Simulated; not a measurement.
# EuSi2Rh2: parallel and opposed starts, part 2 of 2

Aim: find out whether EuSi2Rh2 carries moments, and which collinear order costs least.

Plane-wave spin-polarised DFT; first run at PBE with U = 6 eV on Eu f; each input names its own settings.

So far, largest site moment (μB): step 2 (start 1: ferro +) 6.88; step 3 (start 2: antiferro q=(0,0,1/2) +−) 6.87.

In doubt: couplings from runs with rigid moments are approximate, which bears on exchange couplings and what follows from them.

## 4. Run 3 (antiferro q=(0,1/2,0) +−)

Level of this step: PBE with U = 6 eV on Eu f; plane-wave spin-polarised DFT, collinear, PAW, self-consistent single point; PAW set soft_1.

The density is converged from the given moments; the state reached depends on that start.

This order needs a doubled cell of 10 atoms.

This run holds the same structure in another cell (b 5.882 → 11.764 Å, c 11.764 → 5.882 Å).

File input.yaml:

```yaml
crystal:
  lattice:
    - [-2.0487436857, 2.0487436857, 5.1187180252]
    - [4.0974873714, -4.0974873714, 10.2374360504]
    - [2.0487436857, 2.0487436857, -5.1187180252]
  atoms:
    - { symbol: Eu, position: [0.0, 0.0, 0.0], spin: 7.0 }
    - { symbol: Eu, position: [0.0, 0.5, 0.0], spin: -7.0 }
    - { symbol: Si, position: [0.62977701, 0.314888505, 0.0] }
    - { symbol: Si, position: [0.62977701, 0.814888505, 0.0] }
    - { symbol: Si, position: [0.37022299, 0.185111495, 0.0] }
    - { symbol: Si, position: [0.37022299, 0.685111495, 0.0] }
    - { symbol: Rh, position: [0.75, 0.125, 0.5] }
    - { symbol: Rh, position: [0.75, 0.625, 0.5] }
    - { symbol: Rh, position: [0.25, 0.375, 0.5] }
    - { symbol: Rh, position: [0.25, 0.875, 0.5] }
magnetization:
  spin_polarized: true
kpoints:
  mp_grid: { grid: [10, 5, 10] }
hamiltonian:
  xc: pbe
  hubbard:
    sites: [{ species: Eu, l: f, u_eff: 6.0 }]
    projectors: ortho-atomic
  pseudopotentials: { kind: paw, paw: { folder: soft_1 } }
scf:
  occupations: { method: fermi_dirac, width: 0.05 }
  lower_state_search: "off"
checkpoint:
  write: ground.run
  compress: false
  write_wavefunctions: false
  write_every: 100000
```

Launch:

```bash
dft run input.yaml --threads 4 --pin off --max-ram 8192MiB --backend cpu --events-out ev --progress --plain --runs-dir out
```

Numbers of over 12 decimals in the logs are rounded to 6 here.

The log of the run:

```text
[...]
Crystal: 10 atoms, lattice volume = 171.880 Å³
Basis set: ecut = 420 eV, 3359 PW (Γ), FFT grids on a1+a3, a2+2a3, a3
Bands: 80, of which v1, the nominal top of the filled ones, is band 59 counted from 1 (58 counted from 0)
Symmetry: 4 space group operations
[...]
k-points: 141 of 500
[...]
Starting moments: Σ|m| = 14 μB on 2 of 10 sites
[...]
Free energy (F): -45697.722324 eV
[...]
Internal energy: -45697.695055 eV  (E = F + TS)
E sigma→0 (E₀):  -45697.708690 eV
Entropy (-TS):   -0.027269 eV (-2.727 meV/atom)
Fermi energy:    14.943444 eV
[...]
Occupation matrices written to <dir>
[key lines of the parts left out:]
SCF converged after 14 iterations
Magnetization: 0.0000 μB (59.0000 up, 59.0000 down)
```

The job ended after 65 s (4 threads of Arm Neoverse V1, shared host; peak memory 2.9 GiB; 4.2 min of CPU time).

Site moment by atom:

```tsv
atom	site moment (μB)
Eu1	6.87
Eu2	-6.87
Si3	0.00
Si4	0.00
Si5	0.00
Si6	0.00
Rh7	-0.01
Rh8	0.01
Rh9	0.01
Rh10	-0.01
```

The run ends antiferromagnetic, with moments up to 6.87 μB, 1.02 meV an atom above the first run in free energy.

## 5. Order 4, typed as antiferro q=(1/2,1/2,1/2) +−

A self-consistent run from these starting moments shows which magnetic state they lead to.

This order needs a doubled cell of 10 atoms.

This run holds the same structure in another cell (a 5.882 → 11.764 Å, b 11.764 → 10.237 Å, c 5.882 → 4.097 Å, α 139.2 → 90.0°, β 139.2 → 69.6°, γ 59.0 → 29.5°).

input.yaml, the sections that differ from step 4:

```yaml
crystal:
  lattice:
    - [-4.0974873714, 4.0974873714, 10.2374360504]
    - [0.0, 0.0, 10.2374360504]
    - [0.0, 4.0974873714, 0.0]
  atoms:
    - { symbol: Eu, position: [0.0, 0.0, 0.0], spin: 7.0 }
    - { symbol: Eu, position: [0.5, 0.0, 0.0], spin: -7.0 }
    - { symbol: Si, position: [0.0, 0.62977701, 0.0] }
    - { symbol: Si, position: [0.5, 0.62977701, 0.0] }
    - { symbol: Si, position: [0.0, 0.37022299, 0.0] }
    - { symbol: Si, position: [0.5, 0.37022299, 0.0] }
    - { symbol: Rh, position: [0.0, 0.25, 0.5] }
    - { symbol: Rh, position: [0.5, 0.25, 0.5] }
    - { symbol: Rh, position: [0.5, 0.75, 0.5] }
    - { symbol: Rh, position: [0.0, 0.75, 0.5] }
kpoints:
  mp_grid: { grid: [5, 10, 10] }
# magnetization, hamiltonian, scf, checkpoint: as in step 4
```

The log of the run:

```text
[...]
Crystal: 10 atoms, lattice volume = 171.880 Å³
Basis set: ecut = 420 eV, 3347 PW (Γ), FFT grids on a1−a2−a3, a2, a3
Bands: 80, of which v1, the nominal top of the filled ones, is band 59 counted from 1 (58 counted from 0)
Symmetry: 16 space group operations
[...]
k-points: 63 of 500
[...]
Starting moments: Σ|m| = 14 μB on 2 of 10 sites
[...]
Free energy (F): -45697.729000 eV
[...]
Internal energy: -45697.700985 eV  (E = F + TS)
E sigma→0 (E₀):  -45697.714992 eV
Entropy (-TS):   -0.028015 eV (-2.802 meV/atom)
Fermi energy:    14.936576 eV
[...]
Occupation matrices written to <dir>
[key lines of the parts left out:]
SCF converged after 16 iterations
Magnetization: 0.0000 μB (59.0000 up, 59.0000 down)
```

Elapsed: 35 s, on 4 threads; peak memory 1.6 GiB; 2.3 min of CPU time.

The run ends antiferromagnetic, with moments up to 6.87 μB, 0.350 meV an atom above the first run in free energy.

## 6. Ranking

Lowest of the starts tried; no proof of the ground state. Ranking, by row:

```tsv
typed order	final state	order kept	energy over the lowest (meV an atom)	energy (meV a magnetic atom)	largest moment (μB)	net moment (μB a cell)	atoms
ferro +	ferromagnetic	yes	0	0	6.877	7.082	5
antiferro q=(0,0,1/2) +-	antiferromagnetic	yes	0.279	1.393	6.869	0	10
antiferro q=(1/2,1/2,1/2) +-	antiferromagnetic	yes	0.35	1.749	6.866	0	10
antiferro q=(0,1/2,0) +-	antiferromagnetic	yes	1.017	5.087	6.868	0	10
```

## 7. Check by the couplings

Couplings from a run on the lowest state (rigid moments), the nearest shells, then any above a tenth of the largest J:

```tsv
pair	distance (Å)	mean J (meV)	range within the shell (meV)
Eu–Eu	4.10	0.233	0
Eu–Eu	5.79	0.329	0
Eu–Eu	5.88	0.0843	0
Eu–Eu	8.19	-0.0255	0
Eu–Eu	8.26	-0.0609	0
Eu–Eu	9.16	0.0191	0
Eu–Eu	10.09	-0.00893	0
Eu–Eu	10.24	0.0701	0
```

With E = −Σ J e·e over ordered pairs, summed pair by pair out to 11.63 Å, the orders cost (meV a magnetic atom):

```tsv
typed order	self-consistent	from the couplings
ferro +	0.0	0.0
antiferro q=(0,0,1/2) +-	1.4	2.6
antiferro q=(1/2,1/2,1/2) +-	1.7	0.2
antiferro q=(0,1/2,0) +-	5.1	4.2
```

## 8. Summary of results

| Property | Result |
| --- | --- |
| lowest state found | ferromagnetic (typed ferro +) |
| largest site moment in that state | 6.88 μB |
| net moment a cell in that state | 7.08 μB |
| next state | antiferromagnetic, 1.39 meV a magnetic atom higher |

**Reading.** Of the runs that finished, the ferromagnetic state from the start «ferro +» lies lowest, with moments up to 6.88 μB, 1.4 meV a magnetic atom below the next, an antiferromagnetic state. The two lowest states lie so close that the mesh, the functional or spin–orbit coupling could swap them. The moments on Eu change by no more than 1 % between the orders, so they keep their size. The couplings rank the orders otherwise than the self-consistent runs; why was not tested. These are free energies at a smearing of 0.05 eV; extrapolated to zero width the step to the next state is 1.64 meV a magnetic atom.

**Limits.** Only free energies at a smearing of 0.05 eV are compared; with states at the Fermi level the differences shift at zero width. Only 4 distinct collinear end states were compared; further patterns, canted and longer-period orders are not in the ranking. The cell is a computed entry of a database, at its computed volume; whether it is the phase that this substance takes at low temperature was not checked, so the results belong to this structure alone. The program's own search for lower states was off in the run that this rests on. The 4f shell is half filled, so it carries no orbital moment to first order.

[Logs and program files are shortened in this print: banners, set-up blocks, solver, clock and traceback lines can be left out without a mark of their own.]

[Logs are printed without paths, hosts, clocks, repeated set-up lines and the standing remarks that a program may print on its own settings, such as how far it seeks lower states.]

[Hosts, paths, dates, database ids (printed as entryN), source tags and the programs' standing remarks are cut or masked in the printed files.]

[Where a cell is said to come from a database of computed structures, the database is the Materials Project.]
